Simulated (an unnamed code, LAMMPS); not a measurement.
**Relaxing amorphous 68SiO2-32P2O5 (mol %) (120 atoms)**

Aim: bring amorphous 68SiO2-32P2O5 (mol %) (120 atoms) to a nearby minimum of the energy and see what moves.

Main program and level: unnamed code; Kohn-Sham DFT, PBE, PAW (set soft_2), plane waves.

### Step 1. Starting point

The cell holds 120 atoms: 19 Si, 18 P and 83 O. Its edges and angles: a = 12.040 Å, b = 12.040 Å, c = 12.040 Å, α = 90.0°, β = 90.0°, γ = 90.0°. 120 atoms (19 Si, 18 P, 83 O) placed at random at 2.3 g/cm³, melted at 5000 K for 10 ps at fixed volume with the Morse and Coulomb pair potential with partial charges (Pedone, Malavasi, Menziani, Cormack and Segre, J. Phys. Chem. B 110, 11780 (2006)). Quenched from 5000 K to 300 K at 50 K/ps and fixed volume, held 5 ps, then minimised at fixed cell.

Limits known from the start: The quench rate of 50 K/ps is orders of magnitude faster than experiment, which tends to freeze in extra defects. The starting topology of bonds comes from the classical model. Only the Γ point is sampled, in a cell whose shortest periodic width is 12 Å.

### Step 2. The classical run that made the cell

A classical potential makes the cell.

This step: classical MD, Morse and Coulomb pair potential with partial charges (Pedone, Malavasi, Menziani, Cormack and Segre, J. Phys. Chem. B 110, 11780 (2006)) (LAMMPS 22 Jul 2025 - Update 4).

in.lmp

```
# melt-quench of Si19P18O83
units metal
atom_style charge
boundary p p p
region box block 0 12.0404 0 12.0404 0 12.0404
create_box 3 box
mass 1 28.0850   # Si
mass 2 30.9738   # P
mass 3 15.9990   # O
create_atoms 1 random 19 38122 NULL overlap 1.5 maxtry 2000
create_atoms 2 random 18 38129 NULL overlap 1.5 maxtry 2000
create_atoms 3 random 83 38136 NULL overlap 1.5 maxtry 2000
pair_style hybrid/overlay pedone 5.5 coul/long 8.0
pair_coeff * * coul/long
pair_coeff 1 3 pedone 0.340554 2.006700 2.100000 1   # Si-O
pair_coeff 2 3 pedone 0.831326 2.585833 1.800790 1   # P-O
pair_coeff 3 3 pedone 0.042395 1.379316 3.618701 22   # O-O
set type 1 charge 2.4
set type 2 charge 3
set type 3 charge -1.2
kspace_style pppm 1.0e-4
neigh_modify delay 0 every 1 check yes
thermo_style custom step time temp pe press density
thermo_modify norm yes
timestep 0.002
thermo 100
min_style cg
minimize 1e-4 1e-4 200 2000
reset_timestep 0
velocity all create 5000 38123 mom yes dist gaussian
fix lim all nve/limit 0.05
fix lan all langevin 5000 5000 0.2 38124 zero yes
thermo 500
run 1000 post no
# [... 10 lines left out ...]
thermo 1250
fix md all nvt temp 300 300 0.2
run 2500 post no
unfix md
thermo 100
min_style cg
minimize 0 1e-3 2000 20000
write_dump all custom glass.dump id type xs ys zs modify sort id
```

The run is started by

```console
$ lmp -in in.lmp -log none -nocite
```

Numbers of over 12 decimals in the logs are rounded to 6 here.

The log of the run:

```text
LAMMPS (22 Jul 2025 - Update 4)
Created orthogonal box = (0 0 0) to (12.0404 12.0404 12.0404)
Created 19 atoms
Created 18 atoms
Created 83 atoms
PPPM initialization ...
  G vector (1/distance) = 0.39356728
  grid = 15 15 15
  estimated relative force accuracy = 4.2261102e-05
   Step          Time           Temp          PotEng         Press         Density
         0   0              0              0.088550471    629287.01      2.3012989
       100   0.2            0             -20.124262     -22323.442      2.3012989
       105   0.21           0             -20.138679     -20998.998      2.3012989
Minimization stats:
  Stopping criterion = energy tolerance
  Energy initial, next-to-last, final =
    0.0885504713228983  -20.1367004657128  -20.1386792385545
  Force two-norm initial, final = 459.06934 5.5356911
  Iterations, force evaluations = 105 147
   Step          Time           Temp          PotEng         Press         Density
         0   0              5000          -20.138679      26063.823      2.3012989
       500   1              1943.0933     -20.064598      13731.65       2.3012989
      1000   2              2113.7469     -20.121187      9649.542       2.3012989
[... 2 lines left out ...]
      1666   3.332          5175.9957     -19.511754      9606.1945      2.3012989
      2499   4.998          5078.4971     -19.56868       65977.875      2.3012989
      3332   6.664          4963.8718     -19.668788      12456.025      2.3012989
      4165   8.33           5209.0686     -19.661042      24489.716      2.3012989
      4998   9.996          5704.6047     -19.598563      35522.279      2.3012989
[... 2 lines left out ...]
   Step          Time           Temp          PotEng         Press         Density
[... 12 lines left out ...]
   Step          Time           Temp          PotEng         Press         Density
[... 2 lines left out ...]
     55000   110            302.42405     -20.412291     -6878.5427      2.3012989
     55500   111            278.42576     -20.413543     -3713.3251      2.3012989
   Step          Time           Temp          PotEng         Press         Density
     55500   111            278.42576     -20.413543     -3713.3251      2.3012989
     55533   111.066        278.42576     -20.454155     -14610.759      2.3012989
Minimization stats:
  Stopping criterion = linesearch alpha is zero
  Energy initial, next-to-last, final =
     -20.4135427628891  -20.4541554020234  -20.4541554020234
  Force two-norm initial, final = 19.341498 0.47009583
  Iterations, force evaluations = 33 99
```

### Step 3. Single point at the start

A single point comes first, to see the forces before anything moves.

input.yaml

```yaml
crystal:
  lattice:
    - [12.0404, 0.0, 0.0]
    - [0.0, 12.0404, 0.0]
    - [0.0, 0.0, 12.0404]
  atoms:
    - { symbol: Si, position: [0.64473, 0.25755, 0.09451] }
    - { symbol: Si, position: [0.62544, 0.65256, 0.53406] }
    - { symbol: Si, position: [0.94179, 0.35933, 0.3261] }
    - { symbol: Si, position: [0.10805, 0.85582, 0.42611] }
    - { symbol: Si, position: [0.92606, 0.55716, 0.16777] }
    - { symbol: Si, position: [0.24338, 0.42713, 0.99185] }
    - { symbol: Si, position: [0.02896, 0.29361, 0.56137] }
    - { symbol: Si, position: [0.55216, 0.4546, 0.3826] }
    - { symbol: Si, position: [0.57534, 0.0422, 0.70787] }
    - { symbol: Si, position: [0.40022, 0.68786, 0.66115] }
    - { symbol: Si, position: [0.2837, 0.17473, 0.34046] }
    - { symbol: Si, position: [0.0589, 0.98699, 0.0309] }
    - { symbol: Si, position: [0.73291, 0.17785, 0.86378] }
    - { symbol: Si, position: [0.28747, 0.64717, 0.13701] }
    - { symbol: Si, position: [0.69989, 0.24993, 0.34602] }
    - { symbol: Si, position: [0.0321, 0.13825, 0.24633] }
    - { symbol: Si, position: [0.30595, 0.03372, 0.94734] }
    - { symbol: Si, position: [0.99094, 0.03758, 0.57537] }
    - { symbol: Si, position: [0.28934, 0.49741, 0.34413] }
    - { symbol: P, position: [0.80984, 0.34607, 0.68428] }
    - { symbol: P, position: [0.51998, 0.68122, 0.01965] }
    - { symbol: P, position: [0.32061, 0.10343, 0.69976] }
    - { symbol: P, position: [0.27932, 0.31302, 0.5681] }
    - { symbol: P, position: [0.72969, 0.82379, 0.3682] }
    - { symbol: P, position: [0.46562, 0.85489, 0.83766] }
    - { symbol: P, position: [0.36088, 0.93152, 0.39806] }
    - { symbol: P, position: [0.79212, 0.59883, 0.72854] }
    - { symbol: P, position: [0.3821, 0.22895, 0.10445] }
    - { symbol: P, position: [0.43543, 0.49765, 0.83856] }
    - { symbol: P, position: [0.7364, 0.04471, 0.50071] }
    - { symbol: P, position: [0.67116, 0.51468, 0.1492] }
    - { symbol: P, position: [0.17936, 0.63556, 0.53944] }
    - { symbol: P, position: [0.04411, 0.65893, 0.7449] }
    - { symbol: P, position: [0.64789, 0.8877, 0.13161] }
    - { symbol: P, position: [0.91014, 0.98708, 0.81682] }
    - { symbol: P, position: [0.06772, 0.77691, 0.17707] }
    - { symbol: P, position: [0.98936, 0.39524, 0.96788] }
    - { symbol: O, position: [0.4362, 0.91052, 0.49499] }
    - { symbol: O, position: [0.9391, 0.28513, 0.99536] }
    - { symbol: O, position: [0.67955, 0.21888, 0.21526] }
    - { symbol: O, position: [0.03902, 0.93813, 0.50206] }
    - { symbol: O, position: [0.31351, 0.32509, 0.05593] }
    - { symbol: O, position: [0.69254, 0.20774, 0.98521] }
    - { symbol: O, position: [0.29861, 0.6025, 0.26058] }
    - { symbol: O, position: [0.55204, 0.92403, 0.77672] }
    - { symbol: O, position: [0.94564, 0.4354, 0.85876] }
    - { symbol: O, position: [0.77504, 0.28141, 0.78732] }
    - { symbol: O, position: [0.21399, 0.55052, 0.45243] }
    - { symbol: O, position: [0.35406, 0.12639, 0.03342] }
    - { symbol: O, position: [0.59458, 0.32922, 0.37895] }
    - { symbol: O, position: [0.09797, 0.61619, 0.84763] }
    - { symbol: O, position: [0.60233, 0.53485, 0.47559] }
    - { symbol: O, position: [0.74332, 0.30082, 0.58871] }
    - { symbol: O, position: [0.80974, 0.32721, 0.34044] }
    - { symbol: O, position: [0.47759, 0.57461, 0.93386] }
    - { symbol: O, position: [0.35111, 0.2098, 0.22576] }
    - { symbol: O, position: [0.51692, 0.40988, 0.81197] }
    - { symbol: O, position: [0.44502, 0.07765, 0.68764] }
    - { symbol: O, position: [0.85295, 0.05276, 0.54817] }
    - { symbol: O, position: [0.35002, 0.41196, 0.58135] }
    - { symbol: O, position: [0.72665, 0.64845, 0.62824] }
    - { symbol: O, position: [0.50914, 0.76453, 0.91484] }
    - { symbol: O, position: [0.40846, 0.58156, 0.7466] }
    - { symbol: O, position: [0.82797, 0.08287, 0.84303] }
    - { symbol: O, position: [0.78853, 0.56073, 0.1607] }
    - { symbol: O, position: [0.57619, 0.9882, 0.11915] }
    - { symbol: O, position: [0.94994, 0.48203, 0.27427] }
    - { symbol: O, position: [0.62779, 0.12364, 0.79571] }
    - { symbol: O, position: [0.67548, 0.85506, 0.25612] }
    - { symbol: O, position: [0.94879, 0.0745, 0.31976] }
    - { symbol: O, position: [0.16056, 0.141, 0.30432] }
    - { symbol: O, position: [0.59901, 0.59303, 0.08059] }
    - { symbol: O, position: [0.28846, 0.67733, 0.5906] }
    - { symbol: O, position: [0.51363, 0.68679, 0.59521] }
    - { symbol: O, position: [0.97709, 0.02312, 0.71247] }
    - { symbol: O, position: [0.34797, 0.05832, 0.37753] }
    - { symbol: O, position: [0.32562, 0.44803, 0.88362] }
    - { symbol: O, position: [0.40489, 0.68565, 0.08248] }
    [... 36 atom lines left out ...]
    - { symbol: O, position: [0.67315, 0.39748, 0.10092] }
    - { symbol: O, position: [0.29609, 0.09799, 0.82509] }
    - { symbol: O, position: [0.42132, 0.46874, 0.36522] }
    - { symbol: O, position: [0.91676, 0.63527, 0.72937] }
    - { symbol: O, position: [0.9949, 0.26769, 0.24767] }
    - { symbol: O, position: [0.23912, 0.89317, 0.41864] }
kpoints:
  mp_grid: { grid: [1, 1, 1] }
hamiltonian:
  xc: pbe
scf:
  occupations: { method: fermi_dirac, width: 0.025 }
output:
  forces: true
```

The run is started by

```console
$ dft run input.yaml --threads 4 --pin off --max-ram 8192MiB --backend cpu --events-out ev --progress --plain --runs-dir out
```

The log of the run:

```text
Engine: dft, x86_64-unknown-linux-gnu
Pseudopotentials: kind: paw
Pseudopotential: Si, paw, valence charge 4, recommended cutoff 420 eV (normal), Si.paw
Pseudopotential: P, paw, valence charge 5, recommended cutoff 420 eV (normal), P.paw
Pseudopotential: O, paw, valence charge 6, recommended cutoff 420 eV (normal), O.paw
[... 5 lines on functional and potentials left out ...]
Crystal: 120 atoms, lattice volume = 1745.512 Å³
Basis set: ecut = 420 eV, 34049 PW (Γ), exchange–correlation on 162×162×162 points (8 copies of the dense FFT grid, shifted against one another)
Bands: 452, of which v1, the nominal top of the filled ones, is band 332 counted from 1 (331 counted from 0)
Symmetry: 1 space group operations
Space group: P1 (ITA 1), of the structure as read, at distance tolerance 1.2e-4 Å
k-points: 1
[... 7 lines on functional and potentials left out ...]
Initial density: superposition of atomic densities (neutral atoms: chi_scale 0, normalization atom), corrected by the library's trained network
Initial wavefunctions: pseudopotential atomic-orbital guess
Functional: x = pbe(κ = 0.804, μ = 0.219515), c = pbe(β = 0.066725)
SCF iter   1: F=—  HF=-72837.221788 eV  |F-HF|=—  |Δ(HF+E_count)|=         —  Δρ=8.66e-3  dr2=2.15e0  ethr=1.77e-3  ⟨swp⟩=7.0  Hψ=2392  notcnv=0  defer=98
preconditioner: auto → Resta (q_TF=auto, 2.322 Å⁻¹)  ε∞=2.9  [insulator: Δε(μ)=2.258 eV  Ē_g=16.497 eV  σ=0.025 eV  W_gap=1.00  n_scr=364 (ndim 8)  ℏωp=22.9 eV  f_vac=0.230  D(μ)=0.00/eV (n_scr^D=0)  ε∞_Penn≈2.9]
SCF iter   2: F=—  HF=-72836.630448 eV  |F-HF|=—  |Δ(HF+E_count)|=   5.91e-1  Δρ=4.65e-3  dr2=4.48e-1  ethr=3.23e-4  ⟨swp⟩=3.0  Hψ=791  notcnv=0  defer=114
SCF iter   3: F=—  HF=-72836.500763 eV  |F-HF|=—  |Δ(HF+E_count)|=   1.30e-1  Δρ=1.79e-3  dr2=1.60e-1  ethr=6.75e-5  ⟨swp⟩=3.0  Hψ=733  notcnv=0  defer=47
automatic band count: iteration 3 solves 385 bands in place of 452: the levels show a gap, and the empty bands left out lie too high to hold charge; the band table lists the bands solved (type scf.n_extra_bands for more)
SCF iter   4: F=—  HF=-72836.434374 eV  |F-HF|=—  |Δ(HF+E_count)|=   6.64e-2  Δρ=9.21e-4  dr2=1.57e-2  ethr=2.41e-5  ⟨swp⟩=4.0  Hψ=640  notcnv=0  defer=47
SCF iter   5: F=—  HF=-72836.432155 eV  |F-HF|=—  |Δ(HF+E_count)|=   2.22e-3  Δρ=5.06e-4  dr2=3.85e-3  ethr=2.37e-6  ⟨swp⟩=3.0  Hψ=770  notcnv=0  defer=47
SCF iter   6: F=—  HF=-72836.431687 eV  |F-HF|=—  |Δ(HF+E_count)|=   4.68e-4  Δρ=1.53e-4  dr2=3.33e-4  ethr=5.79e-7  ⟨swp⟩=3.0  Hψ=623  notcnv=0  defer=47
SCF iter   7: F=—  HF=-72836.431790 eV  |F-HF|=—  |Δ(HF+E_count)|=   1.03e-4  Δρ=6.85e-5  dr2=6.77e-5  ethr=5.02e-8  ⟨swp⟩=3.0  Hψ=679  notcnv=0  defer=47
SCF iter   8: F=—  HF=-72836.436145 eV  |F-HF|=—  |Δ(HF+E_count)|=   4.36e-3  Δρ=1.94e-5  dr2=6.13e-6  ethr=1.02e-8  ⟨swp⟩=3.0  Hψ=618  notcnv=0  defer=47
SCF iter   9: F=—  HF=-72836.436150 eV  |F-HF|=—  |Δ(HF+E_count)|=   4.78e-6  Δρ=9.64e-6  dr2=1.38e-6  ethr=9.23e-10  ⟨swp⟩=3.0  Hψ=642  notcnv=0  defer=47
SCF iter  10: F=—  HF=-72836.436150 eV  |F-HF|=—  |Δ(HF+E_count)|=   8.23e-8  Δρ=4.08e-6  dr2=2.45e-7  ethr=2.07e-10  ⟨swp⟩=3.0  Hψ=694  notcnv=0  defer=47
SCF iter  11: F=-72836.436150 eV  HF=-72836.436150 eV  |F-HF|=1.44e-8  |Δ(HF+E_count)|=   3.86e-8  Δρ=1.13e-6  dr2=2.34e-8  ethr=1.51e-11  ⟨swp⟩=6.0  Hψ=1450  notcnv=0
SCF 1 converged in 11 iterations: F = -72836.436150 eV  dr2 = 2.34e-8
  greatest PAW one-centre occupation: 0.876 electrons in one spin orbital (limit 2), on the O atom at site 59 (counted from 0), in its partial waves of l = 0
SCF converged after 11 iterations
Free energy (F): -72836.436150 eV
Harris-Foulkes:  -72836.436150 eV  (|F-HF|=1.44e-8)
Internal energy: -72836.436150 eV  (E = F + TS)
E sigma→0 (E₀):  -72836.436150 eV
Entropy (-TS):   -0.000000 eV (-0.000 meV/atom)
Fermi energy:    4.767724 eV
--- Per-component energies (eV) ---
  E_band       = -4123.219743
  E_kinetic    = 17047.387695
  E_local      = -50536.985607  (includes V_loc(G=0)·N_el)
  E_nonlocal   = 4982.765897
  E_hartree    = 18738.905013
  E_xc         = -8318.473105
  E_vxc        = -9849.646785  (∫ρ·V_xc dr)
  E_paw        = -33192.163270  (= ΣΔE_a)
  E_vpaw       = -3244.773140  (= ΣTr[D̂ρ^β])
  E_aug_tail   = 0.212704  (compensation charges beyond the density's cutoff)
  E_ewald      = -21558.085477
  E_smearing   = -0.000000  (= −TS)
  E_closure    = -0.000000  (closes the sum)
  Σ components = -72836.436150   (vs F -72836.436150, Δ=0.00e0)
--- Forces (eV/Å), atoms counted from 1 ---
  atom   1  Si    -0.80557592     1.65971077     1.84398107
  atom   2  Si     1.25787085    -0.23691656     0.11799112
  atom   3  Si    -0.47194416    -2.04688314    -0.33087561
  atom   4  Si     3.46055771     0.14617972    -0.29026802
  atom   5  Si     0.31375300    -3.18031999    -1.71911845
  atom   6  Si     0.29524044     0.78159410    -0.19849066
  atom   7  Si    -0.55826003    -0.48156648    -0.06075766
  atom   8  Si    -0.36711000     0.77304494    -1.31168737
  atom   9  Si    -1.58223639     0.50273912     0.65490015
  atom  10  Si     0.50425877    -1.30987250     1.35782190
  atom  11  Si    -1.29939509    -1.79187284     1.14037617
  atom  12  Si     0.65868581     1.63085506     0.74518014
  atom  13  Si     1.55147521    -0.86739845    -2.45589012
  atom  14  Si     0.06264934    -2.59722543     0.42596519
[...]
atom 119  O      0.52362716     1.17185212    -1.38450751
  atom 120  O     -3.94234007    -0.64812522     0.94996217
  max |Σ_I F_I| component: 3.26e-5 eV/Å
```

It took 15 s on 4 threads of Intel Xeon Platinum 8488C (Sapphire Rapids), shared host; peak memory 2.4 GiB.

Reading the cycles: dr2 is the Hartree energy of the density residual (eV), the measure of convergence; HF is the Harris–Foulkes estimate of the energy, which meets the free energy F at convergence.

Numbers from this run:

```
free energy            : -72836.4361 eV
free energy per atom   : -606.9703 eV/atom
SCF cycles             : 11
r.m.s. force component : 1.264 eV/Å
longest force          : 5.922 eV/Å
Fermi energy           : 4.768 eV
```

The r.m.s. force component of 1.3 eV/Å sets the starting point.

Neighbours are counted within 2.08 Å (O-Si), 2.08 Å (O-P).

Length of the force by element and coordination:

| element | coordination | atoms | mean length of the force (eV/Å) | spread | least | most |
| --- | --- | --- | --- | --- | --- | --- |
| O | all | 83 | 1.50 | 0.925 | 0.277 | 4.50 |
| O | 1 | 17 | 0.988 | 0.432 | 0.349 | 1.94 |
| O | 2 | 66 | 1.63 | 0.971 | 0.277 | 4.50 |
| P | all | 18 | 3.10 | 1.66 | 0.613 | 5.92 |
| P | 4 | 17 | 3.19 | 1.67 | 0.613 | 5.92 |
| P | 5 | 1 | 1.68 | 0 | 1.68 | 1.68 |
| Si | all | 19 | 2.07 | 0.817 | 0.740 | 3.63 |

(Part 1 of 4 ends here.)

[Logs are printed without paths, hosts, clocks, repeated set-up lines and the standing remarks that a program may print on its own settings, such as how far it seeks lower states.]

[Hosts, paths, dates, database ids (printed as entryN), source tags and the programs' standing remarks are cut or masked in the printed files.]
